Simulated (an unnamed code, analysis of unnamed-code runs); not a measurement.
## Preparing AlClO (Pmmn) as a host crystal

Aim: the runs on the perfect crystal AlClO (Pmmn) that a defect calculation needs first.

Method: plane-wave PAW DFT, LDA; relaxation of the host's cell and atoms, in the first sound run; inputs show where later runs differ, in the unnamed code.

## (1) The structure

Symmetry: Pmmn, No. 59, orthorhombic system. The conventional cell has a = 3.141 Å, b = 3.619 Å, c = 7.926 Å, α = 90.00°, β = 90.00°, γ = 90.00°. Nearest to Al lie 4 O at 1.86 to 1.98 Å and 2 Cl at 2.29 Å. Cl has 2 Al at 2.29 Å nearest. Nearest to O lie 4 Al at 1.86 to 1.98 Å. Farther neighbours and most contacts between anions are not listed.

## (2) Host cell relaxation

Lattice and positions are set free, within the symmetry that the program keeps.

Contents of cell/input.yaml:

```yaml
crystal:
  lattice:
    - [3.1414402, 0.0, 0.0]
    - [0.0, 3.6190233, 0.0]
    - [0.0, 0.0, 7.9259866]
  atoms:
    - { symbol: Al, position: [0.5, 0.0, 0.89637342] }
    - { symbol: Al, position: [0.0, 0.5, 0.10362658] }
    - { symbol: Cl, position: [0.0, 0.0, 0.68555088] }
    - { symbol: Cl, position: [0.5, 0.5, 0.31444912] }
    - { symbol: O, position: [0.5, 0.5, 0.95138875] }
    - { symbol: O, position: [0.0, 0.0, 0.04861125] }
basis:
  ecutwfc: 420
  xc_grid: 2
hamiltonian:
  xc: lda
kpoints:
  mp_grid: { grid: [9, 8, 4] }
scf:
  occupations: { method: fixed }
  max_iter: 100
relax:
  f_tol: 0.005
  max_steps: 60
  cell: {}
output:
  forces: true
  stress: true
checkpoint:
  write: "../cell.run"
  compress: false
  write_wavefunctions: false
  write_every: 100000
```

The run is started by

```sh
$ dft run input.yaml --threads 4 --pin off --max-ram 7536MiB --backend cpu --events-out ev --progress --plain --runs-dir out
```

Numbers of over 12 decimals in the logs are rounded to 6 here.

Output:

```text
[... repeated set-up lines and file paths are left out, and long positions are rounded to six places ...]
Engine: dft, x86_64-unknown-linux-gnu
Pseudopotentials: kind: paw
Pseudopotential: Al, paw, valence charge 3, recommended cutoff 420 eV (normal), Al.paw
Pseudopotential: Cl, paw, valence charge 7, recommended cutoff 420 eV (normal), Cl.paw
Pseudopotential: O, paw, valence charge 6, recommended cutoff 420 eV (normal), O.paw
Functional definition: SPW92
  exchange = slater_x
  correlation = pw_c
Crystal: 6 atoms, lattice volume = 90.110 Å³
Basis set: ecut = 420 eV, 1745 PW (Γ), exchange–correlation on 48×50×108 points (8 copies of the dense FFT grid, shifted against one another)
Bands: 22, of which v1, the nominal top of the filled ones, is band 16 counted from 1 (15 counted from 0)
Symmetry: 8 space group operations
Space group: Pmmn (ITA 59), of the structure as read, at distance tolerance 4.5e-5 Å
k-points: 75 of 288
Non-local potential: Al, projectors of the file, l = 0: 2, l = 1: 2, l = 2: 1
Non-local potential: Cl, projectors of the file, l = 0: 2, l = 1: 2, l = 2: 2
Non-local potential: O, projectors of the file, l = 0: 2, l = 1: 2, l = 2: 1
PAW form: soft (Blöchl's): semilocal exchange-correlation on the pseudo side does not see the compensation charge
PAW frozen core: Al, regenerated for the run's functional, and the local potential with it (the file was generated under x = pbe(κ = 0.804, μ = 0.219515), c = pbe(β = 0.066725))
PAW frozen core: Cl, regenerated for the run's functional, and the local potential with it (the file was generated under x = pbe(κ = 0.804, μ = 0.219515), c = pbe(β = 0.066725))
PAW frozen core: O, regenerated for the run's functional, and the local potential with it (the file was generated under x = pbe(κ = 0.804, μ = 0.219515), c = pbe(β = 0.066725))
PAW one-centre angular grid: Al, 110 points (default); XC on 64 Gauss nodes
PAW one-centre angular grid: Cl, 110 points (default); XC on 64 Gauss nodes
PAW one-centre angular grid: O, 110 points (default); XC on 64 Gauss nodes
Initial density: superposition of atomic densities (neutral atoms: chi_scale 0, normalization atom), corrected by the library's trained network
Initial wavefunctions: pseudopotential atomic-orbital guess
Functional: x = slater, c = lda
SCF iter   1: F=—  HF=-4234.107407 eV  |F-HF|=—  |Δ(HF+E_count)|=         —  Δρ=1.08e-2  dr2=9.38e-2  ethr=1.77e-3  ⟨swp⟩=5.2  Hψ=7708  notcnv=0  defer=270
preconditioner: auto → none  [insulator: Δε(μ)=5.486 eV  Ē_g=14.392 eV  n_scr=16 (ndim 8)  ℏωp=22.1 eV  f_vac=0.053  ε∞_Penn≈3.4]
SCF iter   2: F=—  HF=-4234.083134 eV  |F-HF|=—  |Δ(HF+E_count)|=   2.43e-2  Δρ=5.50e-3  dr2=1.49e-2  ethr=2.93e-4  ⟨swp⟩=2.0  Hψ=3551  notcnv=0  defer=298
SCF iter   3: F=—  HF=-4234.078814 eV  |F-HF|=—  |Δ(HF+E_count)|=   4.32e-3  Δρ=1.76e-3  dr2=1.58e-3  ethr=4.66e-5  ⟨swp⟩=2.0  Hψ=2827  notcnv=0  defer=224
automatic band count: iteration 3 solves 21 bands in place of 22: the levels show a gap, and the empty bands left out lie too high to hold charge; the band table lists the bands solved (type scf.n_extra_bands for more)
SCF iter   4: F=—  HF=-4234.078537 eV  |F-HF|=—  |Δ(HF+E_count)|=   2.77e-4  Δρ=6.71e-4  dr2=6.68e-4  ethr=4.95e-6  ⟨swp⟩=2.2  Hψ=2563  notcnv=0  defer=224
SCF iter   5: F=—  HF=-4234.078368 eV  |F-HF|=—  |Δ(HF+E_count)|=   1.69e-4  Δρ=1.10e-4  dr2=1.11e-5  ethr=2.09e-6  ⟨swp⟩=2.1  Hψ=2186  notcnv=0  defer=225
SCF iter   6: F=—  HF=-4234.078366 eV  |F-HF|=—  |Δ(HF+E_count)|=   2.23e-6  Δρ=2.91e-5  dr2=3.53e-7  ethr=3.47e-8  ⟨swp⟩=2.0  Hψ=2576  notcnv=0  defer=84
SCF iter   7: F=-4234.078366 eV  HF=-4234.078366 eV  |F-HF|=7.13e-9  |Δ(HF+E_count)|=   6.58e-9  Δρ=5.76e-6  dr2=1.59e-8  ethr=3.13e-10  ⟨swp⟩=5.0  Hψ=6023  notcnv=0
SCF 1 converged in 7 iterations: F = -4234.078366 eV  dr2 = 1.59e-8
  greatest PAW one-centre occupation: 0.899 electrons in one spin orbital (limit 2), on the Cl atom at site 3 (counted from 0), in its partial waves of l = 0
relax step   1: F+E_penalty+E_count = -4234.07836602 eV  Δ(F+E_penalty+E_count) = +0.000e0 eV  max|allowed force component| = 1.136e-1 eV/Å  Δτ_max = 0.0000 Å  P = -2.575 GPa  Ω = 90.110 Å³  (7 SCF iters, dr2 threshold 1.00e-7 eV, accepted)
[... the SCF cycles and remarks between the steps are left out from here to the last step ...]
relax step   2: F+E_penalty+E_count = -4234.10291832 eV  Δ(F+E_penalty+E_count) = -2.455e-2 eV  max|allowed force component| = 1.140e-1 eV/Å  Δτ_max = 0.0607 Å  P = -1.192 GPa  Ω = 87.119 Å³  energy of the carried Pulay correction = +7.461e-3 eV  (6 SCF iters, dr2 threshold 6.00e-7 eV, accepted)
relax step   3: F+E_penalty+E_count = -4234.10995754 eV  Δ(F+E_penalty+E_count) = -7.039e-3 eV  max|allowed force component| = 7.811e-2 eV/Å  Δτ_max = 0.0090 Å  P = +0.245 GPa  Ω = 85.803 Å³  energy of the carried Pulay correction = +1.083e-2 eV  (5 SCF iters, dr2 threshold 6.00e-7 eV, accepted)
relax step   4: F+E_penalty+E_count = -4234.10970493 eV  Δ(F+E_penalty+E_count) = +2.526e-4 eV  max|allowed force component| = 1.775e-2 eV/Å  Δτ_max = 0.0033 Å  P = -0.014 GPa  Ω = 86.100 Å³  energy of the carried Pulay correction = +1.006e-2 eV  (4 SCF iters, dr2 threshold 6.00e-7 eV, accepted)
relax step   5: F+E_penalty+E_count = -4234.10974284 eV  Δ(F+E_penalty+E_count) = -3.791e-5 eV  max|allowed force component| = 3.648e-3 eV/Å  Δτ_max = 0.0005 Å  P = -0.003 GPa  Ω = 86.091 Å³  energy of the carried Pulay correction = +1.009e-2 eV  (4 SCF iters, dr2 threshold 1.97e-8 eV, accepted)
relax step   6: F+E_penalty+E_count = -4234.10212625 eV  Δ(F+E_penalty+E_count) = +7.617e-3 eV  max|allowed force component| = 3.549e-3 eV/Å  Δτ_max = 0.0000 Å  P = -0.164 GPa  Ω = 86.091 Å³  stress off target by 2.22e-1 GPa  SCF on the basis re-selected at this cell (its energy is not comparable with the rows above)  (7 SCF iters)
relax step   7: F+E_penalty+E_count = -4234.10356426 eV  Δ(F+E_penalty+E_count) = -1.438e-3 eV  max|allowed force component| = 1.659e-2 eV/Å  Δτ_max = 0.0105 Å  P = -0.006 GPa  Ω = 85.636 Å³  energy of the carried Pulay correction = +1.150e-3 eV  (6 SCF iters, dr2 threshold 1.24e-7 eV, accepted)
relax step   8: F+E_penalty+E_count = -4234.10370600 eV  Δ(F+E_penalty+E_count) = -1.417e-4 eV  max|allowed force component| = 4.612e-3 eV/Å  Δτ_max = 0.0028 Å  P = -0.023 GPa  Ω = 85.589 Å³  energy of the carried Pulay correction = +1.266e-3 eV  (6 SCF iters, dr2 threshold 1.72e-8 eV, accepted)
relax step   9: F+E_penalty+E_count = -4234.10372918 eV  Δ(F+E_penalty+E_count) = -2.318e-5 eV  max|allowed force component| = 1.109e-3 eV/Å  Δτ_max = 0.0006 Å  P = +0.002 GPa  Ω = 85.584 Å³  energy of the carried Pulay correction = +1.280e-3 eV  (5 SCF iters, dr2 threshold 1.03e-8 eV, accepted)
iter 1 solved again at ethr=4.74e-7 eV; its pass at ethr=3.10e-3 eV (dr2=1.52e-4 eV) is discarded
SCF iter   1: F=—  HF=-4234.102427 eV  |F-HF|=—  |Δ(HF+E_count)|=         —  Δρ=4.99e-5  dr2=3.00e-7  ethr=4.74e-7  ⟨swp⟩=3.0  Hψ=11953  notcnv=0  defer=300
SCF iter   2: F=—  HF=-4234.102427 eV  |F-HF|=—  |Δ(HF+E_count)|=   7.55e-7  Δρ=2.35e-5  dr2=1.12e-7  ethr=9.37e-10  ⟨swp⟩=2.2  Hψ=2714  notcnv=0  defer=272
SCF iter   3: F=—  HF=-4234.102427 eV  |F-HF|=—  |Δ(HF+E_count)|=   1.67e-8  Δρ=1.14e-5  dr2=3.78e-8  ethr=3.51e-10  ⟨swp⟩=2.0  Hψ=2532  notcnv=0  defer=272
SCF iter   4: F=—  HF=-4234.102427 eV  |F-HF|=—  |Δ(HF+E_count)|=   2.18e-9  Δρ=1.60e-6  dr2=4.23e-9  ethr=1.18e-10  ⟨swp⟩=2.0  Hψ=2468  notcnv=0  defer=272
SCF iter   5: F=—  HF=-4234.102427 eV  |F-HF|=—  |Δ(HF+E_count)|=  9.75e-10  Δρ=5.74e-7  dr2=8.87e-11  ethr=1.32e-11  ⟨swp⟩=2.1  Hψ=2085  notcnv=0  defer=272
SCF iter   6: F=-4234.102427 eV  HF=-4234.102427 eV  |F-HF|=1.00e-11  |Δ(HF+E_count)|=  1.91e-11  Δρ=1.54e-7  dr2=1.11e-11  ethr=1.00e-12  ⟨swp⟩=4.0  Hψ=5517  notcnv=0
SCF 10 converged in 6 iterations: F = -4234.102427 eV  dr2 = 1.11e-11
relax step  10: F+E_penalty+E_count = -4234.10242738 eV  Δ(F+E_penalty+E_count) = +1.302e-3 eV  max|allowed force component| = 1.085e-3 eV/Å  Δτ_max = 0.0000 Å  P = -0.012 GPa  Ω = 85.584 Å³  stress off target by 4.19e-2 GPa  SCF on the basis re-selected at this cell (its energy is not comparable with the rows above)  (6 SCF iters)
basis re-selected at this cell: Δ(F+E_penalty+E_count) = +1.302e-3 eV, ΔP = -0.014 GPa vs the last step (what re-selecting the basis moved, of the pressure what is left beyond the Pulay correction that the steps carried, after the strain that the cell walked [...]
SCF converged after 6 iterations
Free energy (F): -4234.102427 eV
Harris-Foulkes:  -4234.102427 eV  (|F-HF|=1.00e-11)
Internal energy: -4234.102427 eV  (E = F + TS)
E sigma→0 (E₀):  -4234.102427 eV
Fermi energy:    4.086225 eV
--- Per-component energies (eV) ---
  E_band       = -58.750717
  E_kinetic    = 733.926640
  E_local      = -1649.962938  (includes V_loc(G=0)·N_el)
  E_nonlocal   = 179.848223
  E_hartree    = 625.780434
  E_xc         = -440.641183
  E_vxc        = -494.766841  (∫ρ·V_xc dr)
  E_paw        = -2432.556621  (= ΣΔE_a)
  E_vpaw       = -79.361860  (= ΣTr[D̂ρ^β])
  E_aug_tail   = 0.005302  (compensation charges beyond the density's cutoff)
  E_ewald      = -1251.188544
  E_core_change = 0.686260  (= ΣΔE_core)
  E_smearing   = -0.000000  (= −TS)
  E_closure    = -0.000000  (closes the sum)
  Σ components = -4234.102427   (vs F -4234.102427, Δ=0.00e0)
--- Forces (eV/Å), atoms counted from 1 ---
  atom   1  Al     0.00000000     0.00000000     0.00022700
  atom   2  Al     0.00000000     0.00000000    -0.00022700
  atom   3  Cl     0.00000000     0.00000000     0.00108490
  atom   4  Cl     0.00000000     0.00000000    -0.00108490
  atom   5  O      0.00000000     0.00000000     0.00084689
  atom   6  O      0.00000000     0.00000000    -0.00084689
  max |Σ_I F_I| component: 0.00e0 eV/Å
--- Stress (GPa, compression-positive) ---
       -0.002152       0.000000       0.000000
        0.000000       0.007261       0.000000
        0.000000       0.000000      -0.041928
  P = ⅓ Tr σ = -0.0123 GPa (-0.123 kbar)
--- Relaxed structure (8 steps of the walk, 8 accepted, 2 SCFs on fresh bases) ---
  F+E_penalty+E_count = -4234.10242738 eV   max|allowed force component| = 1.085e-3 eV/Å   (the final SCF, on the basis selected at the relaxed cell)
  cell:  # Å, volume = 85.5836 Å³
    - [3.111788, 0.0, 0.0]
    - [0.0, 3.596335, 0.0]
    - [0.0, 0.0, 7.647512]
  atoms:
    - { symbol: Al, position: [0.5, 0.0, 0.893125] }
    - { symbol: Al, position: [0, 0.500000, 0.106875] }
    - { symbol: Cl, position: [0, 0.0, 0.675485] }
    - { symbol: Cl, position: [0.5, 0.500000, 0.324515] }
    - { symbol: O, position: [0.5, 0.500000, 0.949800] }
    - { symbol: O, position: [0, 0.0, 0.050200] }
```

Run time: 16 s. Hardware: 4 threads of Intel Xeon Platinum 8488C (Sapphire Rapids), shared host; peak memory 0.59 GiB; 40 s of CPU time.

Relaxation path:

| step | energy less that of the first step (eV) | largest force component (eV/Å) | pressure (GPa) | volume (Å³) |
| --- | --- | --- | --- | --- |
| 1 | 0.0000 | 0.1136 | -2.57 | 90.11 |
| 2 | -0.0246 | 0.1140 | -1.19 | 87.12 |
| 3 | -0.0316 | 0.0781 | 0.25 | 85.80 |
| 4 | -0.0313 | 0.0178 | -0.01 | 86.10 |
| 5 | -0.0314 | 0.0036 | 0.00 | 86.09 |
| 6 | -0.0238 | 0.0035 | -0.16 | 86.09 |
| 7 | -0.0252 | 0.0166 | -0.01 | 85.64 |
| 8 | -0.0253 | 0.0046 | -0.02 | 85.59 |
| 9 | -0.0254 | 0.0011 | 0.00 | 85.58 |
| 10* | -0.0241 | 0.0011 | -0.01 | 85.58 |

Relaxation steps marked * repeat the geometry before them on a plane-wave basis chosen anew for their cell, so energy and pressure can jump there. The log counts 2 steps on a newly chosen plane-wave basis, not all of them marked here; energy and pressure can jump at such steps.

Forces are held to the 8 operations that the run works with; a distortion that breaks them can't arise in this run.

| conventional cell, symmetrised | before | after | change |
| --- | --- | --- | --- |
| a (Å) | 3.141 | 3.112 | -0.9 % |
| b (Å) | 3.619 | 3.596 | -0.6 % |
| c (Å) | 7.926 | 7.648 | -3.5 % |
| volume (Å³/atom) | 15.02 | 14.26 | -5.0 % |

The atoms that moved most (Å, as changes of fractional coordinates times the final cell):

| atom | dx | dy | dz | length |
| --- | --- | --- | --- | --- |
| Cl4 | 0.000 | 0.000 | 0.077 | 0.077 |
| Cl3 | 0.000 | 0.000 | -0.077 | 0.077 |
| Al1 | 0.000 | 0.000 | -0.025 | 0.025 |
| Al2 | 0.000 | 0.000 | 0.025 | 0.025 |
| O6 | 0.000 | 0.000 | 0.012 | 0.012 |
| O5 | 0.000 | 0.000 | -0.012 | 0.012 |

Final coordinates:

```xyz
6
Lattice="3.1118 0.0000 0.0000 0.0000 3.5963 0.0000 0.0000 0.0000 7.6475" Properties=species:S:1:pos:R:3 pbc="T T T"
Al    1.5559    0.0000    6.8302
Al    0.0000    1.7982    0.8173
Cl    0.0000    0.0000    5.1658
Cl    1.5559    1.7982    2.4817
O     1.5559    1.7982    7.2636
O     0.0000    0.0000    0.3839
```

Numbers from this step:

| Item | Value |
| --- | --- |
| pressure | -0.01227 GPa |

The relaxation ends with a largest force component of 0.0011 eV/Å and a pressure of -0.01 GPa.

## (3) Dielectric tensors of the host

The response to a uniform electric field gives the electronic dielectric tensor.

This step: plane-wave PAW DFPT, PBEsol; dielectric tensors, Born charges and zone-centre modes of the host (unnamed code).

Contents of eps/input.yaml:

```yaml
crystal:
  lattice:
    - [3.1117884139, 0.0, 0.0]
    - [0.0, 3.5963347066, 0.0]
    - [0.0, 0.0, 7.647512039]
  atoms:
    - { symbol: Al, position: [0.5, 0.0, 0.8931245516] }
    - { symbol: Al, position: [0.0, 0.5, 0.1068754484] }
    - { symbol: Cl, position: [0.0, 0.0, 0.6754853163] }
    - { symbol: Cl, position: [0.5, 0.5, 0.3245146837] }
    - { symbol: O, position: [0.5, 0.5, 0.9498004005] }
    - { symbol: O, position: [0.0, 0.0, 0.0501995995] }
basis:
  ecutwfc: 420
hamiltonian:
  xc: pbesol
kpoints:
  mp_grid: { grid: [8, 7, 3] }
scf:
  occupations: { method: fixed }
  max_iter: 100
phonons:
  method: dfpt
  dielectric: true
  rigid_motions: translations
```

Output:

```text
[...]
Crystal: 6 atoms, lattice volume = 85.584 Å³
Basis set: ecut = 420 eV, 1659 PW (Γ), exchange–correlation on 48×60×108 points (8 copies of the dense FFT grid, shifted against one another)
Bands: 22, of which v1, the nominal top of the filled ones, is band 16 counted from 1 (15 counted from 0)
Symmetry: 8 space group operations
k-points: 85 of 168 (irreducible under 1 space group operation, time reversal used)
[...]
SCF iter   1: F=—  HF=-4301.668126 eV  |F-HF|=—  |Δ(HF+E_count)|=         —  Δρ=9.58e-3  dr2=6.50e-2  ethr=1.77e-3  ⟨swp⟩=5.0  Hψ=8678  notcnv=0  defer=299
[...]
SCF iter   9: F=-4301.649182 eV  HF=-4301.649182 eV  |F-HF|=9.09e-13  |Δ(HF+E_count)|=  2.56e-10  Δρ=9.22e-8  dr2=5.01e-12  ethr=1.00e-12  ⟨swp⟩=14.2  Hψ=13019  notcnv=0
SCF 1 converged in 9 iterations: F = -4301.649182 eV  dr2 = 5.01e-12
[...]
NSCF: frozen V_eff on 6 k-points
DFPT response loops at Γ: preconditioner auto → none (the input reference at scf.mixing.eps_inf says where Resta's filter doesn't serve); β = 0.50; Broyden in place of MSR1
── the response to a field inside a basis, on 8×8×4 k-points: an SCF that follows is theirs, and a resumed run solves both again ──
Bands: 17, of which v1, the nominal top of the filled ones, is band 16 counted from 1 (15 counted from 0)
k-points: 32 of 256
[...]
Eigensolver: Dense (32 Hₖ)
SCF iter   1: F=—  HF=-4301.641579 eV  |F-HF|=—  |Δ(HF+E_count)|=         —  Δρ=3.48e-4  dr2=2.01e-5  ethr=1.00e-1
[...]
SCF iter   5: F=-4301.641579 eV  HF=-4301.641579 eV  |F-HF|=2.62e-9  |Δ(HF+E_count)|=   8.07e-8  Δρ=4.03e-6  dr2=5.13e-9  ethr=1.10e-9
SCF 1 converged in 5 iterations: F = -4301.641579 eV  dr2 = 5.13e-9
[...]
SCF converged after 9 iterations
Free energy (F): -4301.649182 eV
[...]
Internal energy: -4301.649182 eV  (E = F + TS)
E sigma→0 (E₀):  -4301.649182 eV
Fermi energy:    4.218294 eV
[...]
--- Band table (eV; the first three rows and the last of 85) ---
[...]
[... further k-points left out ...]
--- Phonons (Γ-DFPT): 9 representative perturbations + reference, on 85 of 168 k-points (Σ response iterations 29) ---
  k mesh reduced under 1 symmetry operation, with k and −k counted as one. Each operation leaves every solved perturbation unchanged. A smaller set is not considered because the run solves the response to a homogeneous field
  ASR residual: 9.039e-5 → 0.000e0 eV/Å²; symmetrization residual: 7.704e-6 eV/Å²
  ASR residual per site (eV/Å²): 9.04e-5 9.04e-5 4.53e-5 4.53e-5 4.64e-5 4.64e-5
  Γ frequencies (cm⁻¹): 0.00 0.00 0.00 120.04 152.65 158.95 238.24 246.68 341.03 373.34 393.73 396.49 442.53 518.08 539.14 605.62 657.48 824.82
  ε∞ (high-frequency dielectric tensor):
        3.431043     0.000000     0.000000
        0.000000     2.936275     0.000000
        0.000000     0.000000     3.122863
  ε⁰ (static dielectric tensor: ions relaxed, cell fixed):
        9.451442     0.000000     0.000000
        0.000000     5.080350     0.000000
        0.000000     0.000000     4.653124
  ε⁰ − ε∞ (ionic part):
        6.020399     0.000000     0.000000
        0.000000     2.144075     0.000000
        0.000000     0.000000     1.530261
  softest optical mode at Γ: 120.04 cm⁻¹; the repairs (sum rule, projections) moved no ω² at Γ by more than (1.81 cm⁻¹)²
  Born effective charges Z* (e; rows j = field, columns β = displacement):
    site 0:
         3.28873   -0.00000    0.00000
        -0.00000    2.71180    0.00000
         0.00000    0.00000    2.57604
    site 1:
         3.28873   -0.00000    0.00000
        -0.00000    2.71180    0.00000
         0.00000    0.00000    2.57604
    site 2:
        -1.29121    0.00000    0.00000
        -0.00000   -0.42343    0.00000
         0.00000    0.00000   -0.90865
    site 3:
        -1.29121    0.00000    0.00000
        -0.00000   -0.42343    0.00000
         0.00000    0.00000   -0.90865
    site 4:
        -1.99753    0.00000   -0.00000
         0.00000   -2.28838    0.00000
         0.00000    0.00000   -1.66738
    site 5:
        -1.99753    0.00000   -0.00000
         0.00000   -2.28838    0.00000
         0.00000    0.00000   -1.66738
  Z* charge neutrality: 1.177e-2 e pre-enforcement
  solved inside a basis spanned on kpoints, on 8×8×4 k-points, its susceptibility summed on 12×10×4: ε∞ is read to err by 1.0e-2, Z* by 2.1e-2 e (field_mesh: kpoints solves on kpoints); Z* is corrected for what the basis lacks
  optical modes at Γ without the LO–TO term, one row a degenerate level:
      ω (cm⁻¹)  modes    IR ((D/Å)²/amu)
        120.04      1             0.0000
        152.65      1             0.0000
        158.95      1             0.5760
        238.24      1             1.0293
        246.68      1             0.0000
        341.03      1             0.0000
        373.34      1            31.1446
        393.73      1             1.5230
        396.49      1             0.0000
        442.53      1             0.0000
        518.08      1             0.0000
        539.14      1             0.0000
        605.62      1            18.9180
[...]
optical modes at Γ + LO–TO along q̂ = [1.0000, 0.0000, 0.0000]:
      ω (cm⁻¹)  modes    IR ((D/Å)²/amu)
[...]
optical modes at Γ + LO–TO along q̂ = [0.0000, 1.0000, 0.0000]:
      ω (cm⁻¹)  modes    IR ((D/Å)²/amu)
[...]
optical modes at Γ + LO–TO along q̂ = [0.0000, 0.0000, 1.0000]:
      ω (cm⁻¹)  modes    IR ((D/Å)²/amu)
[...]
238.24      1             1.0293
        246.68      1             0.0000
        341.03      1             0.0000
        373.34      1            31.1446
        396.49      1             0.0000
        402.52      1             0.4974
        442.53      1             0.0000
        518.08      1             0.0000
        539.14      1             0.0000
        657.48      1            27.3360
        723.12      1            19.9437
        824.82      1             0.0000
```

The job ended after 35 s (4 threads; peak memory 1.1 GiB; 2.2 min of CPU time).

Reading the cycles: dr2 is the Hartree energy of the density residual (eV), the measure of convergence; HF is the Harris–Foulkes estimate of the energy, which meets the free energy F at convergence.

Electronic dielectric tensor:

```
3.43 0.00 0.00
0.00 2.94 0.00
0.00 0.00 3.12
```

Static dielectric tensor:

```
9.45 0.00 0.00
0.00 5.08 0.00
0.00 0.00 4.65
```

The principal values of the electronic dielectric tensor are 2.94, 3.12 and 3.43. The principal values of the static dielectric tensor are 4.65, 5.08 and 9.45.

[end of part 1 of 3]

[Logs are printed without paths, hosts, clocks, repeated set-up lines and the standing remarks that a program may print on its own settings, such as how far it seeks lower states.]

[Hosts, paths, dates, database ids (printed as entryN), source tags and the programs' standing remarks are cut or masked in the printed files.]

[Runs of the host that timed out are not shown.]

[For some hosts the program warned that the k-mesh of the response run may be too coarse for force constants and the static dielectric constant; such warnings are not always shown.]
